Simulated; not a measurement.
# C_Si (+2) in a 54-atom cell of SiC (F-43m)

How does the lattice of SiC (F-43m) respond to C_Si at charge +2, and which states lie at the filling edge? The model is a cell of 54 host atoms with 1 Si taken out and 1 C put in.

Method: plane-wave PAW DFT, r2SCAN; relaxation and single points of a defect supercell at fixed charge in a uniform background.

## Step 1: Starting point

The cell holds 54 atoms: 26 Si and 28 C. Cell: a = 9.242 Å, b = 9.242 Å, c = 9.242 Å, α = 60.0°, β = 60.0°, γ = 60.0°. It derives from SiC (space group F-43m). Nearest the centre at fractional (0.333, 0.667, 0.667): C35 at 0.00 Å, C18 at 1.89 Å, C30 at 1.89 Å, C36 at 1.89 Å, C34 at 1.89 Å, Si53 at 3.08 Å, Si51 at 3.08 Å, Si47 at 3.08 Å. The cell carries charge +2.

Known beforehand: the electronic dielectric constant, 7.01, and the static one, 10.34, computed on the host (DFPT, PBEsol, on the LDA cell), and a cell off the functional's own equilibrium shifts the ionic part.

The cell's shortest repeat is 9.2 Å.

## Step 2: Relaxing the atoms, r2SCAN

Each atom starts 0.05 Å or so off its site in a random direction: a symmetric start keeps its symmetry, and would miss off-centre moves and Jahn–Teller distortions. Forces are taken on a 2×2×2 shifted mesh. The cell holds 2 electrons fewer than the neutral one, with a uniform background that keeps it neutral on the whole.

Input file qp2.relax/input.yaml:

```yaml
crystal:
  lattice:
    - [0.0, 6.53484224, 6.53484224]
    - [6.53484224, 0.0, 6.53484224]
    - [6.53484224, 6.53484224, 0.0]
  atoms:
    - { symbol: Si, position: [0.0, 0.0, 0.0] }
    - { symbol: C, position: [0.08333333, 0.08333333, 0.08333333] }
    - { symbol: Si, position: [0.0, 0.0, 0.33333333] }
    - { symbol: C, position: [0.08333333, 0.08333333, 0.41666667] }
    - { symbol: Si, position: [0.0, 0.0, 0.66666667] }
    - { symbol: C, position: [0.08333333, 0.08333333, 0.75] }
    - { symbol: Si, position: [0.0, 0.33333333, 0.0] }
    - { symbol: C, position: [0.08333333, 0.41666667, 0.08333333] }
    - { symbol: Si, position: [0.0, 0.33333333, 0.33333333] }
    - { symbol: C, position: [0.08333333, 0.41666667, 0.41666667] }
    - { symbol: Si, position: [0.0, 0.33333333, 0.66666667] }
    - { symbol: C, position: [0.08333333, 0.41666667, 0.75] }
    - { symbol: Si, position: [0.0, 0.66666667, 0.0] }
    - { symbol: C, position: [0.08333333, 0.75, 0.08333333] }
    - { symbol: Si, position: [0.0, 0.66666667, 0.33333333] }
    - { symbol: C, position: [0.08333333, 0.75, 0.41666667] }
    - { symbol: Si, position: [0.0, 0.66666667, 0.66666667] }
    - { symbol: C, position: [0.08333333, 0.75, 0.75] }
    - { symbol: Si, position: [0.33333333, 0.0, 0.0] }
    - { symbol: C, position: [0.41666667, 0.08333333, 0.08333333] }
    - { symbol: Si, position: [0.33333333, 0.0, 0.33333333] }
    - { symbol: C, position: [0.41666667, 0.08333333, 0.41666667] }
    - { symbol: Si, position: [0.33333333, 0.0, 0.66666667] }
    - { symbol: C, position: [0.41666667, 0.08333333, 0.75] }
    - { symbol: Si, position: [0.33333333, 0.33333333, 0.0] }
    - { symbol: C, position: [0.41666667, 0.41666667, 0.08333333] }
    - { symbol: Si, position: [0.33333333, 0.33333333, 0.33333333] }
    - { symbol: C, position: [0.41666667, 0.41666667, 0.41666667] }
    - { symbol: Si, position: [0.33333333, 0.33333333, 0.66666667] }
    - { symbol: C, position: [0.41666667, 0.41666667, 0.75] }
    - { symbol: Si, position: [0.33333333, 0.66666667, 0.0] }
    - { symbol: C, position: [0.41666667, 0.75, 0.08333333] }
    - { symbol: Si, position: [0.33333333, 0.66666667, 0.33333333] }
    - { symbol: C, position: [0.41666667, 0.75, 0.41666667] }
    - { symbol: C, position: [0.33333333, 0.66666667, 0.66666667] }
    - { symbol: C, position: [0.41666667, 0.75, 0.75] }
    - { symbol: Si, position: [0.66666667, 0.0, 0.0] }
    - { symbol: C, position: [0.75, 0.08333333, 0.08333333] }
    - { symbol: Si, position: [0.66666667, 0.0, 0.33333333] }
    - { symbol: C, position: [0.75, 0.08333333, 0.41666667] }
    - { symbol: Si, position: [0.66666667, 0.0, 0.66666667] }
    - { symbol: C, position: [0.75, 0.08333333, 0.75] }
    - { symbol: Si, position: [0.66666667, 0.33333333, 0.0] }
    - { symbol: C, position: [0.75, 0.41666667, 0.08333333] }
    - { symbol: Si, position: [0.66666667, 0.33333333, 0.33333333] }
    - { symbol: C, position: [0.75, 0.41666667, 0.41666667] }
    - { symbol: Si, position: [0.66666667, 0.33333333, 0.66666667] }
    - { symbol: C, position: [0.75, 0.41666667, 0.75] }
    - { symbol: Si, position: [0.66666667, 0.66666667, 0.0] }
    - { symbol: C, position: [0.75, 0.75, 0.08333333] }
    - { symbol: Si, position: [0.66666667, 0.66666667, 0.33333333] }
    - { symbol: C, position: [0.75, 0.75, 0.41666667] }
    - { symbol: Si, position: [0.66666667, 0.66666667, 0.66666667] }
    - { symbol: C, position: [0.75, 0.75, 0.75] }
  host:
    repeats: [3, 3, 3]
    atoms:
      - { symbol: Si, position: [0.0, 0.0, 0.0] }
      - { symbol: C, position: [0.25, 0.25, 0.25] }
total_charge: 2
basis:
  ecutwfc: 500
  xc_grid: 2
hamiltonian:
  xc: r2scan
kpoints:
  mp_grid: { grid: [2, 2, 2], shift: [0.5, 0.5, 0.5] }
scf:
  occupations: { method: fixed }
  max_iter: 60
output:
  forces: true
  charged_corrections:
    epsilon: 7.01
    static_epsilon: 10.34
    defect_position: [0.333333, 0.666667, 0.666667]
relax:
  f_tol: 0.02
  max_steps: 80
  random_displacement: { amplitude: 0.05, seed: 1928 }
checkpoint:
  write: "../qp2.relax.run"
  compress: false
  write_wavefunctions: true
  write_every: 100000
```

Run with:

```bash
dft run input.yaml --threads 4 --pin off --max-ram 7536MiB --backend cpu --events-out ev --progress --plain --runs-dir out
```

Numbers of over 12 decimals in the logs are rounded to 6 here.

Output:

```text
[... repeated set-up lines and file paths are left out, and long positions are rounded to six places ...]
Engine: dft, aarch64-unknown-linux-gnu
Pseudopotentials: kind: paw
Pseudopotential: Si, paw, valence charge 4, recommended cutoff 500 eV (meta_gga), Si.paw
Pseudopotential: C, paw, valence charge 4, recommended cutoff 500 eV (meta_gga), C.paw
Functional definition: r2SCAN
  parameter k0 = 0.174
  parameter k1 = 0.065
  parameter a1 = 4.9479
  exchange = r2scan_x(k0 = k0, k1 = k1, a1 = a1)
  correlation = r2scan_c
Crystal: 54 atoms, lattice volume = 558.130 Å³
Basis set: ecut = 500 eV, 14163 PW (Γ), exchange–correlation on 144×144×144 points (8 copies of the dense FFT grid, shifted against one another)
Bands: 161, of which v1, the nominal top of the filled ones, is band 107 counted from 1 (106 counted from 0)
Symmetry: 1 space group operations
k-points: 4 of 8 (time reversal used)
Non-local potential: Si, projectors of the file, l = 0: 2, l = 1: 2, l = 2: 2
Non-local potential: C, projectors of the file, l = 0: 2, l = 1: 2, l = 2: 1
PAW form: soft (Blöchl's): semilocal exchange-correlation on the pseudo side does not see the compensation charge
PAW frozen core: Si, regenerated for the run's functional (the file was generated under x = pbe(κ = 0.804, μ = 0.219515), c = pbe(β = 0.066725))
PAW frozen core: C, regenerated for the run's functional (the file was generated under x = pbe(κ = 0.804, μ = 0.219515), c = pbe(β = 0.066725))
PAW one-centre angular grid: Si, 302 points (default); XC on 160 Gauss nodes
PAW one-centre angular grid: C, 302 points (default); XC on 239 of its mesh's 2573 points in the sphere
Initial density: superposition of atomic densities (neutral atoms scaled as one to the charged cell's electrons: chi_scale 0, normalization atom), corrected by the library's trained network
Initial wavefunctions: pseudopotential atomic-orbital guess
Functional: x = r2scan, c = r2scan; τ floored in thin density (d = 2e-4 eV/Å³)
SCF iter   1: F=—  HF=-23688.520707 eV  |F-HF|=—  |Δ(HF+E_count)|=         —  Δρ=7.78e-3  dr2=3.88e-1  dr2_τ=4.91e0  ethr=1.77e-3  ⟨swp⟩=4.5  Hψ=2307  notcnv=0  defer=208
preconditioner: auto → Resta (q_TF=auto, 2.325 Å⁻¹)  ε∞=4.3  [insulator: Δε(μ)=0.017 eV  Ē_g=12.707 eV  n_scr=112 (ndim 8)  ℏωp=23.0 eV  f_vac=0.000  ε∞_Penn≈4.3]
SCF iter   2: F=—  HF=-23689.506101 eV  |F-HF|=—  |Δ(HF+E_count)|=   9.85e-1  Δρ=4.92e-3  dr2=1.00e-1  dr2_τ=3.58e-3  ethr=1.81e-4  ⟨swp⟩=2.0  Hψ=1112  notcnv=0  defer=208
SCF iter   3: F=—  HF=-23689.496885 eV  |F-HF|=—  |Δ(HF+E_count)|=   9.22e-3  Δρ=1.34e-3  dr2=1.11e-2  dr2_τ=1.42e-3  ethr=4.67e-5  ⟨swp⟩=2.0  Hψ=758  notcnv=0  defer=208
SCF iter   4: F=—  HF=-23689.495737 eV  |F-HF|=—  |Δ(HF+E_count)|=   1.15e-3  Δρ=6.81e-4  dr2=2.61e-3  dr2_τ=2.25e-4  ethr=5.20e-6  ⟨swp⟩=2.0  Hψ=827  notcnv=0  defer=208
SCF iter   5: F=—  HF=-23689.495311 eV  |F-HF|=—  |Δ(HF+E_count)|=   4.26e-4  Δρ=2.15e-4  dr2=2.52e-4  dr2_τ=2.49e-5  ethr=1.22e-6  ⟨swp⟩=2.5  Hψ=821  notcnv=0  defer=205
SCF iter   6: F=—  HF=-23689.495302 eV  |F-HF|=—  |Δ(HF+E_count)|=   9.08e-6  Δρ=7.08e-5  dr2=2.47e-5  dr2_τ=1.14e-6  ethr=1.18e-7  ⟨swp⟩=1.8  Hψ=800  notcnv=0  defer=201
SCF iter   7: F=-23689.495308 eV  HF=-23689.495309 eV  |F-HF|=1.24e-6  |Δ(HF+E_count)|=   7.79e-6  Δρ=2.42e-5  dr2=4.38e-6  dr2_τ=3.70e-7  ethr=4.67e-9  ⟨swp⟩=4.0  Hψ=1915  notcnv=0
SCF 1 converged in 7 iterations: F = -23689.495308 eV  dr2 = 4.38e-6
  greatest PAW one-centre occupation: 0.666 electrons in one spin orbital (limit 2), on the C atom at site 9 (counted from 0), in its partial waves of l = 0
relax step   1: F+E_penalty+E_count = -23689.49530809 eV  Δ(F+E_penalty+E_count) = +0.000e0 eV  max|allowed force component| = 3.427e0 eV/Å  Δτ_max = 0.0000 Å  (7 SCF iters, dr2 threshold 1.00e-5 eV, accepted)
[... the SCF cycles and remarks between the steps are left out from here to the last step ...]
relax step   2: F+E_penalty+E_count = -23691.82360579 eV  Δ(F+E_penalty+E_count) = -2.328e0 eV  max|allowed force component| = 1.821e0 eV/Å  Δτ_max = 0.1408 Å  (6 SCF iters, dr2 threshold 1.00e-4 eV, accepted)
relax step   3: F+E_penalty+E_count = -23692.65978598 eV  Δ(F+E_penalty+E_count) = -8.362e-1 eV  max|allowed force component| = 2.239e-1 eV/Å  Δτ_max = 0.1097 Å  (6 SCF iters, dr2 threshold 1.00e-4 eV, accepted)
relax step   4: F+E_penalty+E_count = -23692.67177158 eV  Δ(F+E_penalty+E_count) = -1.199e-2 eV  max|allowed force component| = 8.083e-2 eV/Å  Δτ_max = 0.0197 Å  (5 SCF iters, dr2 threshold 3.13e-6 eV, accepted)
relax step   5: F+E_penalty+E_count = -23692.67320785 eV  Δ(F+E_penalty+E_count) = -1.436e-3 eV  max|allowed force component| = 3.089e-2 eV/Å  Δτ_max = 0.0057 Å  (5 SCF iters, dr2 threshold 4.08e-7 eV, accepted)
relax step   6: F+E_penalty+E_count = -23692.67058509 eV  Δ(F+E_penalty+E_count) = +2.623e-3 eV  max|allowed force component| = 7.455e-2 eV/Å  Δτ_max = 0.0077 Å  (6 SCF iters, rejected (line search))
relax step   7: F+E_penalty+E_count = -23692.67339525 eV  Δ(F+E_penalty+E_count) = -1.874e-4 eV  max|allowed force component| = 8.068e-3 eV/Å  Δτ_max = 0.0029 Å  (6 SCF iters, accepted)
relax step   8: F+E_penalty+E_count = -23692.67341271 eV  Δ(F+E_penalty+E_count) = -1.746e-5 eV  max|allowed force component| = 4.482e-3 eV/Å  Δτ_max = 0.0007 Å  (4 SCF iters, accepted)
relax step   9: F+E_penalty+E_count = -23692.67342219 eV  Δ(F+E_penalty+E_count) = -9.481e-6 eV  max|allowed force component| = 6.423e-3 eV/Å  Δτ_max = 0.0004 Å  (3 SCF iters, accepted)
SCF iter   1: F=—  HF=-23692.673730 eV  |F-HF|=—  |Δ(HF+E_count)|=         —  Δρ=2.61e-4  dr2=2.48e-4  dr2_τ=6.66e-5  ethr=9.71e-7  ⟨swp⟩=4.0  Hψ=1172  notcnv=0  defer=208
SCF iter   2: F=—  HF=-23692.673701 eV  |F-HF|=—  |Δ(HF+E_count)|=   2.90e-5  Δρ=1.25e-4  dr2=5.12e-5  dr2_τ=7.55e-7  ethr=1.16e-7  ⟨swp⟩=1.0  Hψ=676  notcnv=0  defer=190
SCF iter   3: F=—  HF=-23692.673446 eV  |F-HF|=—  |Δ(HF+E_count)|=   2.54e-4  Δρ=1.46e-5  dr2=1.45e-6  dr2_τ=4.14e-7  ethr=2.39e-8  ⟨swp⟩=2.5  Hψ=885  notcnv=0  defer=190
SCF iter   4: F=-23692.673446 eV  HF=-23692.673446 eV  |F-HF|=2.84e-8  |Δ(HF+E_count)|=   1.49e-7  Δρ=5.17e-6  dr2=9.46e-8  dr2_τ=3.54e-9  ethr=4.67e-11  ⟨swp⟩=3.0  Hψ=2373  notcnv=0
SCF 10 converged in 4 iterations: F = -23692.673446 eV  dr2 = 9.46e-8
relax step  10: F+E_penalty+E_count = -23692.67344607 eV  Δ(F+E_penalty+E_count) = -2.389e-5 eV  max|allowed force component| = 8.232e-3 eV/Å  Δτ_max = 0.0014 Å  (4 SCF iters, accepted)
NSCF: frozen V_eff on 4 k-points
the band table was solved once a step of the walk had ended and its energy, with any forces and stress, was formed, with the checks that follow a solve (3636 applications of the Hamiltonian). They found nothing against the state; [...]
iter 1 solved again at ethr=4.43e-11 eV; its pass at ethr=3.10e-3 eV (dr2=9.47e-8 eV) is discarded
SCF iter   1: F=—  HF=-23692.673446 eV  |F-HF|=—  |Δ(HF+E_count)|=         —  Δρ=5.17e-6  dr2=9.47e-8  dr2_τ=3.55e-9  ethr=4.43e-11  ⟨swp⟩=1.0  Hψ=1800  notcnv=0
SCF iter   2: F=-23692.673446 eV  HF=-23692.673446 eV  |F-HF|=1.49e-8  |Δ(HF+E_count)|=   2.58e-8  Δρ=2.99e-6  dr2=3.10e-8  dr2_τ=6.06e-10  ethr=4.42e-11  ⟨swp⟩=3.0  Hψ=1509  notcnv=0
SCF 11 converged in 2 iterations: F = -23692.673446 eV  dr2 = 3.10e-8
NSCF: frozen V_eff on 4 k-points
the band table was solved once a step of the walk had ended and its energy, with any forces and stress, was formed, with the checks that follow a solve (2359 applications of the Hamiltonian). They found nothing against the state; [...]
SCF converged after 2 iterations
Free energy (F): -23692.673446 eV
Harris-Foulkes:  -23692.673446 eV  (|F-HF|=1.49e-8)
Internal energy: -23692.673446 eV  (E = F + TS)
E sigma→0 (E₀):  -23692.673446 eV
Fermi energy:    9.161767 eV
--- Per-component energies (eV) ---
  E_band       = 633.192828
  E_kinetic    = 3643.022143
  E_local      = -2878.602865  (includes V_loc(G=0)·N_el)
  E_nonlocal   = 1351.390921
  E_hartree    = 889.761531
  E_xc         = -2695.729413
  E_vxc        = -3167.566061  (∫ρ·V_xc dr)
  E_paw        = -16323.578378  (= ΣΔE_a)
  E_vpaw       = -244.352838  (= ΣTr[D̂ρ^β])
  E_aug_tail   = 0.000217  (compensation charges beyond the density's cutoff)
  E_vtau       = 149.778221  (kinetic-family band-sum trace: ∫τ·v_τ [+ j·A + Jᵃ·Aᵃ] dr)
  E_ewald      = -7676.256681
  E_core_change = -2.680922  (= ΣΔE_core)
  E_smearing   = -0.000000  (= −TS)
  E_closure    = -0.000000  (closes the sum)
  E_deformation_potential = 35.717742  (in the stress; not in F)
  Σ components = -23692.673446   (vs F -23692.673446, Δ=0.00e0)
--- Forces (eV/Å), atoms counted from 1 ---
  atom   1  Si    -0.00119267     0.00125029    -0.00112775
  atom   2  C      0.00006310    -0.00060152    -0.00015716
  [... 14 atoms left out ...]
  atom  17  Si     0.00186570    -0.00043527    -0.00116335
  atom  18  C      0.00083201    -0.00023190    -0.00125098
  [... 2 atoms left out ...]
  atom  21  Si     0.00097334    -0.00336389     0.00405805
  [... 7 atoms left out ...]
  atom  29  Si    -0.00034478    -0.00016039    -0.00034242
  atom  30  C     -0.00386247     0.00549324    -0.00381110
  [... 2 atoms left out ...]
  atom  33  Si    -0.00038639    -0.00164737    -0.00120373
  atom  34  C      0.00262016     0.00590132    -0.00217868
  atom  35  C     -0.00156038    -0.00828703     0.00197141
  atom  36  C      0.00252650     0.00434335     0.00219426
  [... 14 atoms left out ...]
  atom  51  Si    -0.00010862    -0.00086589     0.00308580
  [... 3 atoms left out ...]
  max |Σ_I F_I| component: 2.68e-3 eV/Å
--- Charged-cell corrections in eV (Makov–Payne, q = +2.000 e, ε = 10.340) ---
  F (periodic)     = -23692.673446  (uncorrected; the corrections below are reported, never added to it)
  E_corr1          = +0.977063  (monopole, q²α_M/2εL)
  F Makov-Payne    = -23691.696383  (F + E_corr1; no measured alignment; for a localised charge, not one spread in a band: unchecked)
  no potential alignment in this run, which stands beside a crystal: run the host's input off dft write-host-input, and read the two finished runs by dft place-levels (neither reads a slab, a wire or a sheet, whose cell leaves a vacuum)
--- Band table (eV) ---
  k-point 0: bands = ["-6.9480", "-5.9982", "-5.4421", "-4.9885", [... 153 left out ...] "17.6965", "17.7008", "17.7648", "18.0643"]
  k-point 1: bands = ["-6.6803", "-6.1917", "-5.8078", "-5.4922", [... 153 left out ...] "17.7066", "17.7525", "17.8465", "17.8643"]
  [... further k-points left out ...]
--- Relaxed structure (10 steps of the walk, 9 accepted, 0 SCFs on fresh bases) ---
  F+E_penalty+E_count = -23692.67344607 eV   max|allowed force component| = 8.232e-3 eV/Å
  atoms:
    - { symbol: Si, position: [-0.000413, 0.000772, 0.000701] }
    - { symbol: C, position: [0.083005, 0.083622, 0.082964] }
    [... 14 atoms left out ...]
    - { symbol: Si, position: [0.005113, 0.666021, 0.666080] }
    - { symbol: C, position: [0.108874, 0.741747, 0.740937] }
    [... 2 atoms left out ...]
    - { symbol: Si, position: [0.332399, -0.002277, 0.338323] }
    [... 7 atoms left out ...]
    - { symbol: Si, position: [0.332184, 0.338944, 0.666090] }
    - { symbol: C, position: [0.407760, 0.442951, 0.740912] }
    [... 2 atoms left out ...]
    - { symbol: Si, position: [0.332202, 0.666044, 0.338983] }
    - { symbol: C, position: [0.407913, 0.741894, 0.441388] }
    - { symbol: C, position: [0.333517, 0.667063, 0.668992] }
    - { symbol: C, position: [0.407447, 0.741391, 0.740721] }
    [... 14 atoms left out ...]
    - { symbol: Si, position: [0.663918, 0.666243, 0.338268] }
    [... 3 atoms left out ...]
```

The job ended after 3.6 min (4 threads of Arm Neoverse V1, shared host; peak memory 2.7 GiB; 14 min of CPU time).

Relaxation path:

```csv
step,energy less that of the first step (eV),largest force component (eV/Å)
1,0.0000,3.4266
2,-2.3283,1.8211
3,-3.1645,0.2239
4,-3.1765,0.0808
5,-3.1779,0.0309
6,-3.1753,0.0746
7,-3.1781,0.0081
8,-3.1781,0.0045
9,-3.1781,0.0064
10,-3.1781,0.0082
```

Relaxation step 6 was tried and not accepted.

The atoms that moved most (Å, from the sites as typed, ahead of the random displacement, the mean shift of all atoms taken out):

```csv
atom,dx,dy,dz,length
C36,-0.120,-0.120,-0.117,0.206
C30,0.110,-0.117,0.113,0.196
C18,-0.116,0.108,0.112,0.194
C34,0.106,0.105,-0.111,0.186
Si33,0.030,0.030,-0.012,0.044
Si17,-0.011,0.030,0.028,0.043
Si29,0.030,-0.010,0.028,0.043
Si21,0.015,0.027,-0.022,0.038
```

The largest force component ends at 0.0082 eV/Å, within the tolerance of 0.02 eV/Å. The energy fell by 3.18 eV, counted from the randomly displaced start.

Neighbours of C35 at the end:

```csv
atom,distance (Å)
C36,1.660
C30,1.691
C18,1.695
C34,1.718
Si31,3.035
Si53,3.039
Si23,3.040
Si25,3.043
Si13,3.044
Si47,3.048
Si5,3.050
Si29,3.052
Si17,3.053
Si51,3.055
Si21,3.056
Si33,3.061
```

Among the atoms that came to bonding distance: C18–C35 1.70 Å (from 1.89); C30–C35 1.69 Å (from 1.89); C36–C35 1.66 Å (from 1.89).

(Continued in part 2 of 2.)

[Logs are printed without paths, hosts, clocks, repeated set-up lines and the standing remarks that a program may print on its own settings, such as how far it seeks lower states.]

[Hosts, paths, dates, database ids (printed as entryN), source tags and the programs' standing remarks are cut or masked in the printed files.]

[A defect's name tells the site on which it was built; relaxed atoms can leave that site.]

[For some hosts the program warned that the k-mesh of the response run may be too coarse for force constants and the static dielectric constant; such warnings are not shown here.]
